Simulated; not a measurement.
# B_Si (0) in a 72-atom cell of SiO2 (P3_121), part 2 of 2

How does the lattice of SiO2 (P3_121) respond to B_Si at charge 0, and which states lie at the filling edge? The model is a cell of 72 host atoms with 1 Si taken out and 1 B put in.

Plane-wave PAW DFT, r2SCAN; relaxation and single points of a defect supercell.

So far: The structure; Relaxing the atoms, r2SCAN.

## 3. Single point on the relaxed structure

Level of this step: plane-wave PAW DFT, r2SCAN; single point of a neutral defect supercell on the structure relaxed with r2SCAN; PAW set soft_1.

The relaxed structure is kept and the sampling changed to a 2×2×2 shifted mesh. This run also reports how far each state near the gap is spread, and the spin density at the nuclei.

The sampling is now a 2×2×2 shifted mesh.

The input, q0_M1.point/input.yaml:

```yaml
crystal:
  checkpoint: "../q0_M1.relax.run"
  host: checkpoint
basis:
  ecutwfc: 500
  xc_grid: 2
hamiltonian:
  xc: r2scan
  pseudopotentials: { kind: paw, paw: { folder: soft_1 } }
kpoints:
  mp_grid: { grid: [2, 2, 2], shift: [0.5, 0.5, 0.5] }
magnetization:
  spin_polarized: true
  initial_magnetization: 1
  spin_locking: { lock_magnetization: hard }
scf:
  occupations: { method: fermi_dirac, width: 0.01 }
  max_iter: 80
output:
  forces: true
  eigenvalues: true
  charged_corrections:
    epsilon: [2.49, 2.49, 2.52]
    static_epsilon: [4.64, 4.64, 4.86]
    defect_position: [0.265514, 0.265514, 0.5]
  eigenstates: { localisation: true }
  populations: true
  efg: {}
checkpoint:
  read: "../q0_M1.relax.run"
  write: "../q0_M1.point.run"
  compress: false
  write_wavefunctions: false
  write_every: 100000
```

Started as:

```bash
> dft run input.yaml --threads 8 --pin off --max-ram 22609MiB --backend cpu --events-out ev --progress --plain --runs-dir out
```

Numbers of over 12 decimals in the logs are rounded to 6 here.

Output:

```text
[...]
crystal.checkpoint: the structure is that of <dir>, a `relax` run, at its step 10: its result, under r2scan at a charge of 0 e; 72 atoms read, 0 with a starting moment; crystal.structure_sha256 for this input is
[...]
Crystal: 72 atoms, lattice volume = 908.797 Å³
Basis set: ecut = 500 eV, 23025 PW (Γ), exchange–correlation on 144×144×160 points (8 copies of the dense FFT grid, shifted against one another)
Bands: 264, of which v1, the nominal top of the filled ones, is band 192 counted from 1 (191 counted from 0)
Symmetry: 1 space group operations
[...]
k-points: 4 of 8 (time reversal used)
[...]
Stability of the state it starts from, as read at its close in the collinear treatment: not read, because the mixer in use, unlike msr1, does not test its closes by its own steps (another_mixer); its run was given moments
Starting moments: Σ|m| = 1 μB on 72 of 72 sites; this step starts from the density that it was given
[...]
SCF iter   8: F=-42235.148264 eV  HF=-42235.148264 eV  |F-HF|=1.11e-9  |Δ(HF+E_count)|=   5.30e-9  Δρ=1.51e-6 (↑1.36e-6 ↓1.51e-6)  dr2=5.43e-8  dr2_τ=6.85e-10  dr2_m=7.51e-10  M=1.000 μB ∫|m|=1.155 μB  ethr=2.61e-11  ⟨swp⟩=8.0  Hψ=8068  notcnv=0
SCF 1 converged in 8 iterations: F = -42235.148264 eV  dr2 = 5.43e-8
[...]
this state was not tested for a lower state beside it, because the mixer in use, unlike msr1, does not test its closes by its own steps (another_mixer; see scf.mixing.algorithm and scf.lower_state_search)
SCF converged after 8 iterations
Magnetization: 1.0000 μB (192.0000 up, 191.0000 down)
Absolute magnetization: 1.1550 μB (∫|ρ↑−ρ↓|, with the PAW one-centre terms)
[...]
Per-site moments (μB) at R_I (Å): [(-2.919532136834767e-5, 0.664118), (-0.00178265, 0.664137), (-3.016920815834392e-5, 0.664663), [... 69 left out ...]
Free energy (F): -42235.148264 eV
[...]
Internal energy: -42235.148264 eV  (E = F + TS)
E sigma→0 (E₀):  -42235.148264 eV
Entropy (-TS):   -0.000000 eV (-0.000 meV/atom)
Fermi energy:    2.305296 (↑ 5.474492, ↓ 2.305295) eV
[...]
--- Forces (eV/Å), atoms counted from 1 ---
  atom   1  Si     0.00020271    -0.00212935     0.00408779
  atom   2  Si     0.00476443     0.00751315     0.00447103
  [... 1 atom left out ...]
  atom   4  O     -0.00236651    -0.00309015     0.01070187
  [... 4 atoms left out ...]
  atom   9  O      0.00642652    -0.00357891    -0.01599014
  atom  10  B      0.00530070    -0.00562796    -0.00860991
  [... 1 atom left out ...]
  atom  12  Si     0.00119741    -0.00155501     0.00214035
  [... 1 atom left out ...]
  atom  14  O     -0.00356122     0.00115093    -0.00247674
  atom  15  O     -0.00222057     0.00771610    -0.00062874
  atom  16  O     -0.00931142    -0.00160906    -0.01546996
  [... 13 atoms left out ...]
  atom  30  Si    -0.00085613     0.00006842     0.00870083
  [... 7 atoms left out ...]
  atom  38  Si    -0.01168201     0.00026396     0.00709235
  [... 34 atoms left out ...]
  max |Σ_I F_I| component: 7.26e-4 eV/Å
--- PAW observables at the nuclei: V_zz in 10²¹ V/m², potentials from the cell's mean, atoms counted from 1 ---
  [... 2 lines on atoms farther from the defect left out ...]
  atom   2  Si V_zz =    +1.078160   η = 0.3280   by run symmetry: allowed
            electrostatic potential = -1353.680619 V   contact ρ = 12845.080215 e/Å³   contact ρ_s (e/Å³): all electrons -0.141551, valence -0.137121
  [... 2 lines on atoms farther from the defect left out ...]
  atom   4  O  V_zz =   -10.420817   η = 0.2605   by run symmetry: allowed
[...]
atom   9  O  V_zz =    +9.537884   η = 0.5941   by run symmetry: allowed
[...]
atom  10  B  V_zz =    -0.462909   η = 0.4128   by run symmetry: allowed
[...]
atom  12  Si V_zz =    +1.074361   η = 0.3343   by run symmetry: allowed
[...]
atom  14  O  V_zz =    +9.573521   η = 0.5685   by run symmetry: allowed
[...]
atom  15  O  V_zz =    +9.102359   η = 0.2339   by run symmetry: allowed
[...]
atom  16  O  V_zz =   -10.385919   η = 0.2713   by run symmetry: allowed
[...]
atom  30  Si V_zz =    +1.103113   η = 0.8348   by run symmetry: allowed
[...]
atom  38  Si V_zz =    +1.098625   η = 0.7982   by run symmetry: allowed
[...]
--- Band table (eV; the first three rows and the last of 8) ---
[...]
[... further k-points left out ...]
--- Löwdin populations: 72 sites ---
  site symbol       q [e]    m [muB]
     0     Si      2.1982    -0.0002
     1     Si      2.2015    -0.0126
  [... 1 atom left out ...]
     3      O      6.5156     0.3272
  [... 4 atoms left out ...]
     8      O      6.5980     0.1234
     9      B      2.3094    -0.0330
  [... 1 atom left out ...]
    11     Si      2.2015    -0.0125
  [... 1 atom left out ...]
    13      O      6.5995     0.1191
    14      O      6.7910     0.0020
    15      O      6.5165     0.3247
  [... 13 atoms left out ...]
    29     Si      2.2066    -0.0053
  [... 7 atoms left out ...]
    37     Si      2.2066    -0.0055
  [... 34 atoms left out ...]
  spilling = 0.013388 (of n_electrons = 383.000000)
```

Run time: 2.9 min. Hardware: 8 threads of Arm Neoverse V2, shared host; peak memory 10 GiB.

The column dr2 measures how far the density is from self-consistency, as an energy; F and HF (Harris–Foulkes) agree once it is small.

Under r2SCAN at a 2×2×2 shifted mesh the largest force component on this structure is 0.02 eV/Å.

States next to the filling edge at the first k-point, on the run's own zero (eigenstates.tsv). The participation number counts the atoms that a state is spread over, of 72; bands count from 0.

| spin | band | energy (eV) | occupation | participation | largest share on | share |
| --- | --- | --- | --- | --- | --- | --- |
| down | 185 | 1.744 | 1.00 | 40.0 | O58 | 0.06 |
| down | 186 | 1.794 | 1.00 | 30.2 | O68 | 0.06 |
| down | 187 | 1.828 | 1.00 | 38.2 | O27 | 0.05 |
| down | 188 | 1.867 | 1.00 | 37.4 | O15 | 0.06 |
| down | 189 | 2.111 | 1.00 | 7.7 | O14 | 0.26 |
| down | 190 | 2.141 | 1.00 | 7.2 | O9 | 0.27 |
| down | 191 | 2.460 | 0.00 | 5.4 | O4 | 0.28 |
| down | 192 | 9.347 | 0.00 | 65.7 | O36 | 0.02 |
| down | 193 | 10.010 | 0.00 | 54.9 | O49 | 0.03 |
| down | 194 | 10.103 | 0.00 | 52.2 | O13 | 0.04 |
| down | 195 | 10.284 | 0.00 | 59.8 | O67 | 0.03 |
| up | 186 | 1.746 | 1.00 | 36.7 | O25 | 0.06 |
| up | 187 | 1.774 | 1.00 | 31.4 | O68 | 0.07 |
| up | 188 | 1.837 | 1.00 | 28.0 | O71 | 0.07 |
| up | 189 | 1.854 | 1.00 | 33.0 | O27 | 0.06 |
| up | 190 | 1.887 | 1.00 | 22.1 | O14 | 0.12 |
| up | 191 | 2.014 | 1.00 | 9.6 | O9 | 0.21 |
| up | 192 | 9.337 | 0.00 | 65.9 | O36 | 0.02 |
| up | 193 | 10.002 | 0.00 | 55.0 | O49 | 0.03 |
| up | 194 | 10.090 | 0.00 | 52.5 | O13 | 0.04 |
| up | 195 | 10.273 | 0.00 | 60.1 | O67 | 0.03 |
| up | 196 | 10.742 | 0.00 | 56.1 | O34 | 0.03 |

Under r2SCAN at the first k-point of a 2×2×2 shifted mesh, the highest filled state is spin down, spread over 7 of 72 atoms, and the lowest empty one, 0.32 eV above it, is spin down, spread over 5 of 72 atoms.

Löwdin populations of the atoms near the centre, and their excess over far atoms of the same element, which can also hold differences between inequivalent host sites (the log counts sites from 0):

| atom | distance from the centre (Å) | electrons | excess |
| --- | --- | --- | --- |
| B10 | 0.01 | 2.309 | - |
| O14 | 1.44 | 6.600 | -0.192 |
| O9 | 1.44 | 6.598 | -0.194 |
| O16 | 1.48 | 6.516 | -0.275 |
| O4 | 1.49 | 6.516 | -0.276 |
| Si30 | 2.92 | 2.207 | 0.008 |
| Si38 | 2.93 | 2.207 | 0.008 |
| Si12 | 2.96 | 2.201 | 0.003 |

The largest moments in the atoms' spheres: O4 0.23, O16 0.22, O9 0.08, O14 0.08, O6 0.03, O17 0.03 μB.

Isotropic hyperfine couplings from the contact spin densities (Fermi contact term with core polarisation, no dipolar part), the largest:

| atom | isotope | distance from the centre (Å) | contact spin density (e/Å³) | A (MHz) |
| --- | --- | --- | --- | --- |
| O4 | 17O | 1.49 | 0.324 | -29.1 |
| O16 | 17O | 1.48 | 0.322 | -28.9 |
| B10 | 11B | 0.01 | -0.0890 | -18.9 |
| Si2 | 29Si | 2.97 | -0.142 | 18.6 |
| Si12 | 29Si | 2.96 | -0.141 | 18.5 |
| O9 | 17O | 1.44 | 0.0844 | -7.6 |
| O14 | 17O | 1.44 | 0.0794 | -7.1 |
| Si38 | 29Si | 2.93 | -0.0516 | 6.8 |
| Si30 | 29Si | 2.92 | -0.0503 | 6.6 |
| Si21 | 29Si | 4.37 | -0.0138 | 1.8 |

From the caveats of place-levels on the r2SCAN run of this state at a 2×2×2 shifted mesh, each cut to its opening words:

- charge 0 (1 μB): its displacements don't fall off away from the defect: farther atoms stand 0.08 Å off the host's places
- charge 0 (1 μB): flagged: stability check not made

## 4. Results

| Quantity | Value |
| --- | --- |
| charge | 0 |
| total moment | 1.00 μB, locked in the input |
| energy gained in the first finished relaxation of this state as set up | 4.10 eV, from the randomly displaced start |
| largest displacement from the ideal sites | 0.18 Å |
| neighbours of B10 | O 1.44, O 1.44, O 1.48, O 1.48, Si 2.92, Si 2.92, Si 2.97, Si 2.97 Å |
| move of B10 off its site | 0.01 Å |
| highest filled state at the first k-point | spin down, spread over 7 of 72 atoms |
| lowest empty state at the first k-point | 0.32 eV above it, spin down, spread over 5 of 72 atoms |
| largest moment in an atom's sphere | 0.23 μB on O4; 1 other comes within a tenth of that |
| largest contact hyperfine coupling | -29 MHz (17O, O4) |

At charge 0 the cell relaxes by 4.10 eV from its start (a figure that depends in part on that start) in its first finished relaxation; after the last one (r2SCAN) atoms stand up to 0.18 Å from the ideal sites; at the first k-point the highest filled state is spread over 7 of 72 atoms and the lowest empty one lies 0.32 eV above it. place-levels (r2SCAN) holds charge 0 at 1 μB, and puts (+1/0) at 0.00 eV (with band filling) and (0/−1) at 1.13 eV above the valence top, with a gap of 6.60 eV. The energy fell by 4.096 eV from the randomly displaced start; against the sites as typed, O9 ends farthest off, by 0.18 Å, once the mean shift is taken out. What this leaves open: r2SCAN makes the gap too small and tends to spread out bound carriers.

[Logs are printed without paths, hosts, clocks, repeated set-up lines and the standing remarks that a program may print on its own settings, such as how far it seeks lower states.]

[Hosts, paths, dates, database ids (printed as entryN), source tags and the programs' standing remarks are cut or masked in the printed files.]

[A defect's name tells the site on which it was built; relaxed atoms can leave that site.]

[For some hosts the program warned that the k-mesh of the response run may be too coarse for force constants and the static dielectric constant; such warnings are not shown here.]
